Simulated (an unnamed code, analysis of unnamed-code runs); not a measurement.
**SrAl2S4 (Cccm):V_S (site 2), thermodynamic levels from a 84-atom cell**

Aim: at which Fermi levels does V_S (site 2) in SrAl2S4 (Cccm) change its charge? The model is a cell of 84 host atoms with 1 S taken out.

Method: place-levels on PBEsol runs: charge-transition levels and formation energies with image-charge correction and potential alignment at the atomic sites, in the unnamed code.

### Step 1. Set-up

The cell holds 83 atoms: 12 Sr, 24 Al and 47 S. Cell: a = 15.733 Å, b = 11.937 Å, c = 10.415 Å, α = 90.0°, β = 90.0°, γ = 78.5°. It derives from SrAl2S4 (space group Cccm). Nearest the centre at fractional (0.500, 0.250, 0.835): Al15 at 2.27 Å, Al21 at 2.27 Å, Sr10 at 3.11 Å, Sr9 at 3.11 Å, S69 at 3.44 Å, S75 at 3.45 Å, S77 at 3.45 Å, S46 at 3.75 Å.

The host's dielectric constants go in as inputs: (5.15, 4.65, 4.64) for the electrons alone, (9.32, 8.46, 7.92) with the ions, from a response run on this crystal (DFPT, PBEsol) at that run's own cell.

The cell's shortest repeat is 10.4 Å.

### Step 2. The runs of each charge state

A transition level is the Fermi level at which two charge states cost the same, so each charge needs its own total energy, at its own relaxed structure.

Each atom starts 0.08 Å or so off its site in a random direction: a symmetric start keeps its symmetry, and would miss off-centre moves and Jahn–Teller distortions. Forces are taken at the zone centre alone. The cell holds 1 electron fewer than the neutral one, with a uniform background that keeps it neutral on the whole. The electron count is odd, so at least one spin is unpaired; this run locks the moment at 1 μB.

The sampling was tested on the host first: at the k-points planned (1x1x1 Gamma-centred) its energy lies 0.013 eV an atom from the dense-mesh value, under the bound of 0.02 eV set for this test; that bounds the host's error, not the defect's.

One of the inputs; charge, spin and start change from state to state.

Input file qp1_M1.relax_smeared/input.yaml:

```yaml
crystal:
  lattice:
    - [11.83417126, 10.36681709, 0.0]
    - [-5.91708563, 10.36681709, 0.0]
    - [0.0, 0.0, 10.41477452]
  atoms:
    - { symbol: Sr, position: [0.16666667, 0.33333333, 0.25] }
    - { symbol: Sr, position: [0.16666667, 0.83333333, 0.25] }
    - { symbol: Sr, position: [0.5, 0.0, 0.25] }
[... 4 atom lines left out ...]
    - { symbol: Sr, position: [0.16666667, 0.83333333, 0.75] }
[... 1 atom line left out ...]
    - { symbol: Sr, position: [0.5, 0.5, 0.75] }
    - { symbol: Sr, position: [0.83333333, 0.16666667, 0.75] }
[... 4 atom lines left out ...]
    - { symbol: Al, position: [0.41320912, 0.82521395, 0.0] }
[... 2 atom lines left out ...]
    - { symbol: Al, position: [0.25345755, 0.00811938, 0.0] }
[... 1 atom line left out ...]
    - { symbol: Al, position: [0.58679088, 0.17478605, 0.0] }
    - { symbol: Al, position: [0.58679088, 0.67478605, 0.0] }
[... 5 atom lines left out ...]
    - { symbol: Al, position: [0.41240626, 0.82601681, 0.5] }
[... 5 atom lines left out ...]
    - { symbol: Al, position: [0.58759374, 0.67398319, 0.5] }
[... 5 atom lines left out ...]
    - { symbol: S, position: [0.39404478, 0.52065854, 0.0] }
    - { symbol: S, position: [0.72737811, 0.18732521, 0.0] }
    - { symbol: S, position: [0.72737811, 0.68732521, 0.0] }
[... 1 atom line left out ...]
    - { symbol: S, position: [0.27262189, 0.81267479, 0.0] }
[... 1 atom line left out ...]
    - { symbol: S, position: [0.60595522, 0.97934146, 0.0] }
    - { symbol: S, position: [0.93928856, 0.14600812, 0.0] }
[... 4 atom lines left out ...]
    - { symbol: S, position: [0.54909077, 0.86561255, 0.5] }
[... 5 atom lines left out ...]
    - { symbol: S, position: [0.45090923, 0.63438745, 0.5] }
[... 11 atom lines left out ...]
    - { symbol: S, position: [0.5, 0.75, 0.16513808] }
[... 5 atom lines left out ...]
    - { symbol: S, position: [0.33333333, 0.91666667, 0.66513808] }
[... 1 atom line left out ...]
    - { symbol: S, position: [0.66666667, 0.58333333, 0.66513808] }
[... 5 atom lines left out ...]
    - { symbol: S, position: [0.83333333, 0.91666667, 0.83486192] }
  supercell: [1, 1, 1]
  defects: [{ vacancy: 80 }]
total_charge: 1
basis:
  ecutwfc: 420
  xc_grid: 2
hamiltonian:
  xc: pbesol
kpoints:
  mp_grid: { grid: [1, 1, 1] }
magnetization:
  spin_polarized: true
  initial_magnetization: 1
  spin_locking: { lock_magnetization: hard }
scf:
  occupations: { method: fermi_dirac, width: 0.01 }
  max_iter: 60
output:
  forces: true
  charged_corrections: { epsilon: [5.15, 4.65, 4.64], static_epsilon: [9.32, 8.46, 7.92] }
relax:
  f_tol: 0.01
  max_steps: 80
  random_displacement: { amplitude: 0.08, seed: 7 }
checkpoint:
  write: "../qp1_M1.relax_smeared.run"
  compress: false
  write_wavefunctions: true
  write_every: 100000
```

Launch:

```console
$ dft run input.yaml --threads 4 --pin off --max-ram 7536MiB --backend cpu --events-out ev --progress --plain --runs-dir out
```

The run of this state that the levels use, under PBEsol:

Input file qp1_M1.point/input.yaml:

```yaml
crystal:
  checkpoint: "../qp1_M1.relax_smeared.run"
  host: checkpoint
total_charge: 1
basis:
  ecutwfc: 420
  xc_grid: 2
hamiltonian:
  xc: pbesol
kpoints:
  mp_grid: { grid: [1, 1, 1] }
magnetization:
  spin_polarized: true
  initial_magnetization: 1
  spin_locking: { lock_magnetization: hard }
scf:
  occupations: { method: fermi_dirac, width: 0.01 }
  max_iter: 60
output:
  forces: true
  eigenvalues: true
  charged_corrections:
    epsilon: [5.15, 4.65, 4.64]
    static_epsilon: [9.32, 8.46, 7.92]
    defect_position: [0.5, 0.25, 0.834862]
  eigenstates: { localisation: true }
  populations: true
  efg: {}
  band_densities: [{ bands: [v1, v1] }, { bands: [c1, c1] }]
  write_density: true
  write_potential: true
  volumetric_format: npy
  elf: true
checkpoint:
  read: "../qp1_M1.relax_smeared.run"
  write: "../qp1_M1.point.run"
  compress: false
  write_wavefunctions: false
  write_every: 100000
```

Relaxations under PBEsol at the zone centre alone; times on 4 threads of Intel Xeon 6975P-C (Granite Rapids), shared host:

```csv
charge,moment (μB),occupations,outcome,steps,largest displacement against the far atoms (Å),time
+1,1,fermi-dirac,converged,6,0.15,64 s
0,0,fermi-dirac,converged,6,0.19,32 s
```

Single points under PBEsol at the zone centre alone; times on 4 threads of Intel Xeon 6975P-C (Granite Rapids), shared host:

```csv
charge,moment (μB),occupations,outcome,time
+1,1,fermi-dirac,converged,18 s
0,0,fermi-dirac,converged,6 s
```

Distances (Å) from the ideal centre to the nearest atoms after relaxation with PBEsol:

```csv
charge,moment (μB),1.,2.,3.,4.,5.,6.
0,0,Al 2.09,Al 2.10,Sr 3.18,Sr 3.19,S 3.40,S 3.41
+1,1,Al 2.38,Al 2.38,Sr 3.24,Sr 3.25,S 3.40,S 3.41
```

### Step 3. place-levels, PBEsol

A charged cell interacts with its images and the background, and its potential has another zero than the host's. place-levels removes the first by a point-charge model, screened by the static dielectric constant since the ions have relaxed around the charge, and the second by comparing potentials at atoms far from the defect.

The host is a run of the defect-free crystal in the same cutoffs, grids and k-points, so that basis and sampling errors cancel in part in the differences. Its band edges come from a run of the primitive cell that searches the zone for them. The host is run in a cell of 42 atoms on a matching mesh. Chemical potentials are energies per atom of S (S12 rings, Pnnm, not the stable S8 form), run with the same functional and cutoff.

Input file levels.point.yaml:

```yaml
host:
  run: host.point.run
  levels_from: { run: edges.point.run }
states: [qp1_M1.point.run, q0.point.run]
geometry_from:
  qp1_M1.point.run: qp1_M1.relax_smeared.run
  q0.point.run: q0.relax_smeared.run
  host.point.run: host.relax.run
chemical_potentials:
  S:
    energy: -884.879081
    dataset: "<sha256 of the dataset>"
epsilon: [5.15, 4.65, 4.64]
static_epsilon: [9.32, 8.46, 7.92]
vertical:
  - { from: qp1_M1.point.run, to: qp1_M1.point_neutral.run }
```

Launch:

```console
$ dft place-levels levels.point.yaml -- --threads 4 --pin off --max-ram 7536MiB
```

Numbers of over 12 decimals in the logs are rounded to 6 here.

The program printed:

```text
[... repeated set-up lines and file paths are left out, and long positions are rounded to six places ...]
(+1/0) 0.993 eV above the valence edge, 2.808 eV under the conduction edge
formation energy of charge +1: +2.366 eV with the Fermi level at the valence edge
formation energy of charge 0: +3.360 eV with the Fermi level at the valence edge
vertical +1 to 0: no energy, since no alignment is typed
  the change from vertical[0].from (qp1_M1.point.run) to vertical[0].to (qp1_M1.point_neutral.run): by its potential at epsilon [5.15, 4.65, 4.64] it stands at 0.500 0.249 0.962, with an rms radius of about 1.5 Å (1.0 1.0 0.6 Å across the planes of the cell's [...]
  edges by pbesol of host.levels_from (edges.point.run), its mesh sampled to repeats of 31.24 Å (the valence edge +0.031 eV and the conduction edge -0.022 eV from those of the host's own run), gap 3.801 eV; the host is sampled to repeats of 10.41 Å
  the defect's cells are sampled to repeats of 10.41 Å, like sampling
  charge +1: -96210.7424 eV with its correction of +0.069 eV, at epsilon [9.32, 8.46, 7.92], aligned at sites: -0.1184 eV, mean over 64 atomic sites at or beyond 5.21 Å from the host's site at [0.5000, 0.2500, 0.8352] by the defect at [0.5000, 0.2500, [...]
  charge 0: +0.000 eV for its dipole among its images, +0.000 omitted
  of states[0] (qp1_M1.point.run): its only k-point is the zone centre, where a defect's energies can be off by tenths of an eV or more: see "From the zone centre to a mesh" in the quickstart
  of states[1] (q0.point.run): its only k-point is the zone centre, where a defect's energies can be off by tenths of an eV or more: see "From the zone centre to a mesh" in the quickstart; [...]
  of vertical[0].from (qp1_M1.point.run): its only k-point is the zone centre, where a defect's energies can be off by tenths of an eV or more: see "From the zone centre to a mesh" in the quickstart
  of vertical[0].to (qp1_M1.point_neutral.run): its only k-point is the zone centre, where a defect's energies can be off by tenths of an eV or more: see "From the zone centre to a mesh" in the quickstart
```

Run time: 0.18 s. Hardware: 4 threads of Intel Xeon 6975P-C (Granite Rapids), shared host.

Levels between the charges placed, in eV above the valence top:

```csv
,gap (eV),(+1/0)
PBEsol,3.80,0.99
```

Corrections by state:

```csv
charge,moment (μB),image terms and alignment (eV),band filling (eV),ε used,"over the lowest of its charge, as the program ranks them, band filling apart (eV)"
+1,1.0,0.069,-,"principal values (7.92, 8.46, 9.32)",0.000
0,0.0,0.000,-,-,0.000
```

The charged structures listed were also run neutral, and place-levels reads from each pair, by the potential or the spins, how wide the charge is by which they differ; that can be the carrier of either run.

```csv
charge,rms radius (Å),spread where it is widest against the cell (Å),wide from (Å),reading
+1,1.5,0.97,2.03,narrow
```

The neutral runs of these pairs need not share the spin of the lowest neutral state, and very wide values only mean spread over the cell.

From the program's caveats on the states, each cut to its opening words:

- charge +1 (1 μB), 0: its only k-point is the zone centre, where a defect's energies can be off by tenths of an eV or more
- charge 0: its displacements don't fall off away from the defect: farther atoms stand 0.014 Å off the host's places

Chemical potentials of the elements' reference phases, run alike. Formation energies (elemental references), with the Fermi level at the valence top and at the conduction bottom (gap 3.80 eV):

```csv
charge,at valence top (eV),at conduction bottom (eV),correction included (eV)
+1,2.37,6.17,0.07
0,3.36,3.36,0.00
```

```csv
Fermi level (eV),lowest formation energy (eV)
0.00,2.37
0.35,2.71
0.69,3.06
1.04,3.36
1.38,3.36
1.73,3.36
2.07,3.36
2.42,3.36
2.77,3.36
3.11,3.36
3.46,3.36
3.80,3.36
```

### Step 4. What came out

```yaml
gap_of_the_host: 3.80 eV (PBEsol)
level_plus_1_over_0: 0.99 eV above the valence top
lowest_of_the_charges_placed_just_above_the_valence_top_0p02_ev: +1
lowest_of_the_charges_placed_just_below_the_conduction_bottom_0p02_ev: 0
lowest_formation_energy_at_mid_gap_of_the_charges_run_elemental_references: 3.36 eV
```

**Reading.** Of the charges placed (0 and +1), the lowest changes at 0.99 eV (+1/0) above the valence top, in a gap of 3.80 eV. Charges above +1 and below 0 were not placed, so these runs say nothing of levels that involve them. States placed: +1 at 1 μB; 0 at 0 μB. Other spin states or structures, where not listed, weren't placed. What this leaves open: sampling at the zone centre alone can move energies of charged and open-shell states by tenths of an eV or more in cells of this size; PBEsol makes the gap too small and tends to spread out bound carriers.

[Logs are printed without paths, hosts, clocks, repeated set-up lines and the standing remarks that a program may print on its own settings, such as how far it seeks lower states.]

[Hosts, paths, dates, database ids (printed as entryN), source tags and the programs' standing remarks are cut or masked in the printed files.]

[Where a table of states has a column of steps, it counts the stored structures, which are thinned; the runs took as many ionic steps or more.]

[A defect's name tells the site on which it was built; relaxed atoms can leave that site.]

[For some hosts the program warned that the k-mesh of the response run may be too coarse for force constants and the static dielectric constant; such warnings are not shown here.]
